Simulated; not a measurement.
## Magnetic state of Fe from several starts

Wanted: the moments of Fe and the energy of each order that was tried.

Main program and level: unnamed code; PBEsol; plane-wave spin-polarised DFT, collinear, default PAW files, self-consistent single point.

The database entry behind the starting cell differs from later determinations by our own check (about 0.2 % short), so it need not match the best structure at ambient conditions.

### Step 1. Starting point

It takes space group Im-3m (No. 229, cubic). The conventional cell has a = 2.860 Å, b = 2.860 Å, c = 2.860 Å, α = 90.00°, β = 90.00°, γ = 90.00°. Fe has 8 Fe at 2.48 Å nearest.

### Step 2. Run 1 (ferro +)

The first start has every moment pointing the same way.

Contents of input.yaml:

```yaml
crystal:
  lattice:
    - [-1.43024, 1.43024, 1.43024]
    - [1.43024, -1.43024, 1.43024]
    - [1.43024, 1.43024, -1.43024]
  atoms:
    - { symbol: Fe, position: [0.0, 0.0, 0.0], spin: 2.8 }
magnetization:
  spin_polarized: true
kpoints:
  mp_grid: { grid: [22, 22, 22] }
hamiltonian:
  xc: pbesol
scf:
  occupations: { method: fermi_dirac, width: 0.1 }
  lower_state_search: "off"
checkpoint:
  write: ground.run
  compress: false
  write_wavefunctions: false
  write_every: 100000
```

Started as:

```bash
$ dft run input.yaml --threads 4 --pin off --max-ram 8192MiB --backend cpu --events-out ev --progress --plain --runs-dir out
```

Numbers of over 12 decimals in the logs are rounded to 6 here.

Log:

```text
Engine: dft, aarch64-unknown-linux-gnu
Pseudopotentials: kind: paw
Pseudopotential: Fe, paw, valence charge 16, recommended cutoff 420 eV (normal), Fe.paw
Functional definition: PBEsol
  exchange = pbesol_x
  correlation = pbesol_c
Crystal: 1 atoms, lattice volume = 11.703 Å³
Basis set: ecut = 420 eV, 225 PW (Γ)
Bands: 14, of which v1, the nominal top of the filled ones, is band 8 counted from 1 (7 counted from 0)
Symmetry: 48 space group operations
Space group: Im-3m (ITA 229), of the structure as read, at distance tolerance 2.3e-5 Å
Magnetic group: BNS 229.140 (UNI 1642), of the structure as read, at distance tolerance 2.3e-5 Å
k-points: 328 of 10648
Non-local potential: Fe, projectors of the file, l = 0: 3, l = 1: 2, l = 2: 3, l = 3: 1
PAW form: soft (Blöchl's): semilocal exchange-correlation on the pseudo side does not see the compensation charge
PAW frozen core: Fe, regenerated for the run's functional, and the local potential with it (the file was generated under x = pbe(κ = 0.804, μ = 0.219515), c = pbe(β = 0.066725))
PAW one-centre angular grid: Fe, 590 points (default); XC on 64 Gauss nodes
Initial density: superposition of atomic densities (chi_scale 0.1, normalization cell)
Starting moments: Σ|m| = 2.8 μB on 1 of 1 site
Initial wavefunctions: pseudopotential atomic-orbital guess
Functional: x = pbesol(κ = 0.804, μ = 0.123457), c = pbesol(β = 0.046)
iter 1 solved again at ethr=2.96e-3 eV; its pass at ethr=3.10e-3 eV (dr2=4.74e-1 eV) is discarded
SCF iter   1: F=—  HF=-4448.734486 eV  |F-HF|=—  |Δ(HF+E_count)|=         —  Δρ=6.62e-2 (↑6.62e-2 ↓3.71e-2)  dr2=4.75e-1  dr2_m=1.30e-1  M=2.320 μB ∫|m|=2.341 μB  β_m=0.30  ethr=2.96e-3  ⟨swp⟩=1.0  Hψ=57533  notcnv=0
preconditioner: auto → none  [metal: Δε(μ)=0.008 eV  Ē_g=14.560 eV  σ=0.100 eV  W_gap=0.02  n_scr=0 (ndim 8)  ℏωp=30.7 eV  f_vac=0.000  D(μ)=1.03/eV (n_scr^D=12)]
SCF iter   2: F=—  HF=-4448.734203 eV  |F-HF|=—  |Δ(HF+E_count)|=   2.83e-4  Δρ=2.29e-2 (↑1.50e-2 ↓2.29e-2)  dr2=6.81e-3  dr2_m=3.55e-2  M=2.368 μB ∫|m|=2.400 μB  β_m=0.30  ethr=2.96e-3  ⟨swp⟩=2.5  Hψ=15148  notcnv=0
SCF iter   3: F=—  HF=-4448.767970 eV  |F-HF|=—  |Δ(HF+E_count)|=   3.38e-2  Δρ=1.75e-2 (↑1.75e-2 ↓1.74e-2)  dr2=8.52e-3  dr2_m=2.79e-2  M=2.322 μB ∫|m|=2.369 μB  β_m=0.30  ethr=4.26e-5  ⟨swp⟩=2.2  Hψ=21185  notcnv=0  defer=137
SCF iter   4: F=—  HF=-4448.787021 eV  |F-HF|=—  |Δ(HF+E_count)|=   1.91e-2  Δρ=1.30e-2 (↑1.16e-2 ↓1.30e-2)  dr2=2.80e-3  dr2_m=1.52e-2  M=2.309 μB ∫|m|=2.368 μB  β_m=0.30  ethr=4.26e-5  ⟨swp⟩=2.0  Hψ=15384  notcnv=0  defer=138
SCF iter   5: F=—  HF=-4448.801002 eV  |F-HF|=—  |Δ(HF+E_count)|=   1.40e-2  Δρ=9.98e-3 (↑9.56e-3 ↓9.98e-3)  dr2=8.95e-5  dr2_m=1.02e-2  M=2.288 μB ∫|m|=2.357 μB  β_m=0.30  ethr=1.75e-5  ⟨swp⟩=1.4  Hψ=9461  notcnv=0  defer=138
SCF iter   6: F=—  HF=-4448.809457 eV  |F-HF|=—  |Δ(HF+E_count)|=   8.45e-3  Δρ=7.95e-3 (↑7.50e-3 ↓7.95e-3)  dr2=1.02e-4  dr2_m=6.36e-3  M=2.275 μB ∫|m|=2.352 μB  β_m=0.30  ethr=5.60e-7  ⟨swp⟩=2.0  Hψ=14336  notcnv=0  defer=138
SCF iter   7: F=—  HF=-4448.814233 eV  |F-HF|=—  |Δ(HF+E_count)|=   4.78e-3  Δρ=6.25e-3 (↑6.25e-3 ↓6.23e-3)  dr2=7.53e-6  dr2_m=4.18e-3  M=2.263 μB ∫|m|=2.347 μB  β_m=0.30  ethr=5.60e-7  ⟨swp⟩=2.0  Hψ=13817  notcnv=0  defer=138
Mixer restart at iter 7: flushing history
spin-set hold released at iteration 7 (site moments contracting): the magnetisation degrees of freedom join the quasi-Newton model from the next iteration; the mixer history was flushed
SCF iter   8: F=—  HF=-4448.817045 eV  |F-HF|=—  |Δ(HF+E_count)|=   2.81e-3  Δρ=5.03e-3 (↑4.94e-3 ↓5.03e-3)  dr2=4.33e-6  dr2_m=2.66e-3  M=2.254 μB ∫|m|=2.343 μB  β_m=0.64  ethr=4.70e-8  ⟨swp⟩=2.0  Hψ=14506  notcnv=0  defer=139
SCF iter   9: F=—  HF=-4448.821089 eV  |F-HF|=—  |Δ(HF+E_count)|=   4.04e-3  Δρ=1.33e-3 (↑1.33e-3 ↓6.43e-4)  dr2=5.42e-5  dr2_m=9.68e-5  M=2.223 μB ∫|m|=2.327 μB  β_m=0.82  ethr=2.70e-8  ⟨swp⟩=3.5  Hψ=19724  notcnv=0  defer=139
SCF iter  10: F=—  HF=-4448.821238 eV  |F-HF|=—  |Δ(HF+E_count)|=   1.48e-4  Δρ=1.40e-3 (↑1.40e-3 ↓1.23e-3)  dr2=5.10e-4  dr2_m=2.20e-6  M=2.222 μB ∫|m|=2.326 μB  β_m=0.61  ethr=2.70e-8  ⟨swp⟩=3.0  Hψ=17846  notcnv=0  defer=139  recentre
SCF iter  11: F=—  HF=-4448.821122 eV  |F-HF|=—  |Δ(HF+E_count)|=   1.16e-4  Δρ=3.62e-4 (↑3.62e-4 ↓1.40e-4)  dr2=4.17e-6  dr2_m=6.48e-6  M=2.218 μB ∫|m|=2.322 μB  β_m=0.81  ethr=2.70e-8  ⟨swp⟩=2.6  Hψ=16350  notcnv=0  defer=141
SCF iter  12: F=—  HF=-4448.821125 eV  |F-HF|=—  |Δ(HF+E_count)|=   2.56e-6  Δρ=7.56e-5 (↑7.56e-5 ↓7.09e-5)  dr2=3.40e-8  dr2_m=5.54e-7  M=2.218 μB ∫|m|=2.321 μB  β_m=0.90  ethr=6.25e-10  ⟨swp⟩=2.0  Hψ=25771  notcnv=0
SCF iter  13: F=-4448.821125 eV  HF=-4448.821125 eV  |F-HF|=5.16e-9  |Δ(HF+E_count)|=   8.34e-7  Δρ=6.61e-6 (↑4.04e-6 ↓6.61e-6)  dr2=6.02e-9  dr2_m=9.97e-10  M=2.218 μB ∫|m|=2.321 μB  ethr=2.12e-10  ⟨swp⟩=3.0  Hψ=19055  notcnv=0
SCF 1 converged in 13 iterations: F = -4448.821125 eV  dr2 = 6.02e-9
  greatest PAW one-centre occupation: 1.002 electrons in one spin orbital (limit 2), on the Fe atom at site 0 (counted from 0), in its partial waves of l = 1
SCF converged after 13 iterations
Magnetization: 2.2177 μB (9.1088 up, 6.8912 down)
Absolute magnetization: 2.3211 μB (∫|ρ↑−ρ↓|, with the PAW one-centre terms)
Spin contamination: 0.0352 ħ² per cell (⟨S²⟩ above its minimum at these occupations)
Per-site moments (μB) at R_I (Å): [(2.257693, 1.021865)]
Free energy (F): -4448.821125 eV
Harris-Foulkes:  -4448.821125 eV  (|F-HF|=5.16e-9)
Internal energy: -4448.788770 eV  (E = F + TS)
E sigma→0 (E₀):  -4448.804948 eV
Entropy (-TS):   -0.032355 eV (-32.355 meV/atom)
Fermi energy:    17.711206 eV
--- Per-component energies (eV) ---
  E_band       = -222.495276
  E_kinetic    = 349.669088
  E_local      = -2100.265001  (includes V_loc(G=0)·N_el)
  E_nonlocal   = 220.065078
  E_hartree    = 878.216096
  E_xc         = -116.755402
  E_vxc        = -150.945668  (∫ρ·V_xc dr)
  E_paw        = -1334.952969  (= ΣΔE_a)
  E_vpaw       = -297.456372  (= ΣTr[D̂ρ^β])
  E_aug_tail   = 0.000725  (compensation charges beyond the density's cutoff)
  E_ewald      = -2344.945586
  E_core_change = 0.179202  (= ΣΔE_core)
  E_smearing   = -0.032355  (= −TS)
  E_closure    = 0.000000  (closes the sum)
  Σ components = -4448.821125   (vs F -4448.821125, Δ=0.00e0)
```

Run time: 2.8 s. Hardware: 4 threads of Arm Neoverse V1, shared host; peak memory 0.33 GiB.

Site moment by atom:

| atom | site moment (μB) |
| --- | --- |
| Fe1 | 2.26 |

The run ends ferromagnetic, with moments up to 2.26 μB.

### Step 3. Order 2, typed as antiferro q=(1/2,1/2,1/2) +−

Wavevectors q are in fractions of the reciprocal vectors of the first cell as typed.

Opposed moments come next; the k mesh has the same density, so that energies compare.

This order needs a doubled cell of 2 atoms.

input.yaml, the sections that differ from step 2:

```yaml
crystal:
  lattice:
    - [-2.86048, 2.86048, 2.86048]
    - [0.0, 0.0, 2.86048]
    - [0.0, 2.86048, 0.0]
  atoms:
    - { symbol: Fe, position: [0.0, 0.0, 0.0], spin: 2.8 }
    - { symbol: Fe, position: [0.5, 0.0, 0.0], spin: -2.8 }
kpoints:
  mp_grid: { grid: [11, 22, 22] }
# magnetization, hamiltonian, scf, checkpoint: as in step 2
```

Log:

```text
[...]
Crystal: 2 atoms, lattice volume = 23.405 Å³
Basis set: ecut = 420 eV, 461 PW (Γ)
Bands: 23, of which v1, the nominal top of the filled ones, is band 16 counted from 1 (15 counted from 0)
[... 1 set-up line as in the run before ...]
[...]
k-points: 182 of 5324
[...]
Starting moments: Σ|m| = 5.6 μB on 2 of 2 sites
Starting magnetic order: antiferromagnet; a translation exchanges its spin sublattices: spin-degenerate at every k-point
[...]
SCF iter   1: F=—  HF=-8896.781864 eV  |F-HF|=—  |Δ(HF+E_count)|=         —  Δρ=6.71e-2 (↑6.71e-2 ↓6.71e-2)  dr2=1.14e0  dr2_m=5.50e-1  M=0.000 μB ∫|m|=4.455 μB  β_m=0.30  ethr=3.10e-3  ⟨swp⟩=4.2  Hψ=15277  notcnv=0
[...]
SCF iter  20: F=-8896.801238 eV  HF=-8896.801238 eV  |F-HF|=2.74e-9  |Δ(HF+E_count)|=   3.31e-7  Δρ=8.40e-6 (↑8.40e-6 ↓8.40e-6)  dr2=1.82e-9  dr2_m=1.45e-8  M=0.000 μB ∫|m|=3.353 μB  ethr=3.13e-10  ⟨swp⟩=1.0  Hψ=12747  notcnv=0
SCF 1 converged in 20 iterations: F = -8896.801238 eV  dr2 = 1.82e-9
[...]
SCF converged after 20 iterations
Magnetization: 0.0000 μB (16.0000 up, 16.0000 down)
Absolute magnetization: 3.3526 μB (∫|ρ↑−ρ↓|, with the PAW one-centre terms)
[...]
Per-site moments (μB) at R_I (Å): [(1.615171, 1.021865), (-1.615171, 1.021865)]
Free energy (F): -8896.801238 eV
[...]
Internal energy: -8896.620470 eV  (E = F + TS)
E sigma→0 (E₀):  -8896.710854 eV
Entropy (-TS):   -0.180768 eV (-90.384 meV/atom)
Fermi energy:    17.971682 eV
[...]
```

Run time: 3.3 s. Hardware: 4 threads; peak memory 0.39 GiB.

Site moment by atom:

| atom | site moment (μB) |
| --- | --- |
| Fe1 | 1.62 |
| Fe2 | -1.62 |

The run ends antiferromagnetic, with moments up to 1.62 μB, 421 meV an atom above the first run in free energy.

### Step 4. Order 3, typed as antiferro q=(0,0,1/2) +−

The density is converged from the given moments; the state reached depends on that start.

The cell is doubled to 2 atoms to hold this order.

This run holds the same structure in another cell (a 4.954 → 2.477 Å, b 2.860 → 2.477 Å, c 2.860 → 4.954 Å, α 90.0 → 109.5°, β 54.7 → 109.5°, γ 54.7 → 109.5°).

input.yaml, the sections that differ from step 3:

```yaml
crystal:
  lattice:
    - [-1.43024, 1.43024, 1.43024]
    - [1.43024, -1.43024, 1.43024]
    - [2.86048, 2.86048, -2.86048]
  atoms:
    - { symbol: Fe, position: [0.0, 0.0, 0.0], spin: 2.8 }
    - { symbol: Fe, position: [0.0, 0.0, 0.5], spin: -2.8 }
kpoints:
  mp_grid: { grid: [22, 22, 11] }
# magnetization, hamiltonian, scf, checkpoint: as in step 3
```

Log:

```text
[...]
Crystal: 2 atoms, lattice volume = 23.405 Å³
Basis set: ecut = 420 eV, 459 PW (Γ)
Bands: 23, of which v1, the nominal top of the filled ones, is band 16 counted from 1 (15 counted from 0)
Symmetry: 8 space group operations
[...]
k-points: 798 of 5324
[...]
Starting moments: Σ|m| = 5.6 μB on 2 of 2 sites
[...]
SCF converged after 17 iterations
Magnetization: 0.0000 μB (16.0000 up, 16.0000 down)
Absolute magnetization: 4.1497 μB (∫|ρ↑−ρ↓|, with the PAW one-centre terms)
[...]
Per-site moments (μB) at R_I (Å): [(2.009182, 1.021865), (-2.009182, 1.021865)]
Free energy (F): -8897.230679 eV
[...]
Internal energy: -8897.125527 eV  (E = F + TS)
E sigma→0 (E₀):  -8897.178103 eV
Entropy (-TS):   -0.105152 eV (-52.576 meV/atom)
Fermi energy:    18.003462 eV
[...]
```

Run time: 10 s. Hardware: 4 threads; peak memory 0.74 GiB; 40 s of CPU time.

Site moment by atom:

| atom | site moment (μB) |
| --- | --- |
| Fe1 | 2.01 |
| Fe2 | -2.01 |

The run ends antiferromagnetic, with moments up to 2.01 μB, 206 meV an atom above the first run in free energy.

### Step 5. The states side by side

Lowest of the starts tried; no proof of the ground state. Ranking, by row:

| typed order | final state | order kept | energy over the lowest (meV an atom) | energy (meV a magnetic atom) | largest moment (μB) | net moment (μB a cell) | atoms |
| --- | --- | --- | --- | --- | --- | --- | --- |
| ferro + | ferromagnetic | yes | 0 | 0 | 2.258 | 2.218 | 1 |
| antiferro q=(0,0,1/2) +- | antiferromagnetic | yes | 205.8 | 205.8 | 2.009 | 0 | 2 |
| antiferro q=(1/2,1/2,1/2) +- | antiferromagnetic | yes | 420.5 | 420.5 | 1.615 | 0 | 2 |

### Step 6. Do the couplings give these energies?

Couplings from a run on the lowest state (constrained moments), the nearest shells, then any above a tenth of the largest J:

| pair | distance (Å) | mean J (meV) | range within the shell (meV) |
| --- | --- | --- | --- |
| Fe–Fe | 2.48 | 11.2 | 0 |
| Fe–Fe | 2.86 | 11.1 | 0 |
| Fe–Fe | 4.05 | -0.0765 | 0 |
| Fe–Fe | 4.74 | -1.99 | 0 |
| Fe–Fe | 4.95 | 0.546 | 0 |
| Fe–Fe | 5.72 | 0.164 | 0 |
| Fe–Fe | 6.23 | -0.0451 | 0 |
| Fe–Fe | 6.40 | 0.106 | 0 |
| Fe–Fe | 7.43 | 0.701 | 1.6 |

With E = −Σ J e·e over ordered pairs, summed pair by pair out to 10.21 Å, the orders cost (meV a magnetic atom):

| typed order | self-consistent | from the couplings |
| --- | --- | --- |
| ferro + | 0.0 | 0.0 |
| antiferro q=(0,0,1/2) +- | 205.8 | 150.1 |
| antiferro q=(1/2,1/2,1/2) +- | 420.5 | 138.0 |

### Step 7. Summary of results

```
lowest state found                : ferromagnetic (typed ferro +)
largest site moment in that state : 2.26 μB
net moment a cell in that state   : 2.22 μB
next state                        : antiferromagnetic, 206 meV a magnetic atom higher
```

Of the runs that finished, the ferromagnetic state from the start «ferro +» lies lowest, with moments up to 2.26 μB, 206 meV a magnetic atom below the next, an antiferromagnetic state. The couplings rank the orders otherwise than the self-consistent runs; why was not tested.

**Limits.** Only free energies at a smearing of 0.1 eV are compared; with states at the Fermi level the differences shift at zero width. Only 3 distinct end states were reached, which is no proof of the ground state: further patterns and wavevectors are not in the ranking. The cell is a database entry; whether it is the phase that this substance takes at low temperature was not checked, so the results belong to this structure alone. The program's own search for lower states was off in the run that this rests on.

[Logs and program files are shortened in this print: banners, set-up blocks, solver, clock and traceback lines can be left out without a mark of their own.]

[Logs are printed without paths, hosts, clocks, repeated set-up lines and the standing remarks that a program may print on its own settings, such as how far it seeks lower states.]

[Hosts, paths, dates, database ids (printed as entryN), source tags and the programs' standing remarks are cut or masked in the printed files.]

[Where a cell is said to come from a database of computed structures, the database is the Materials Project.]
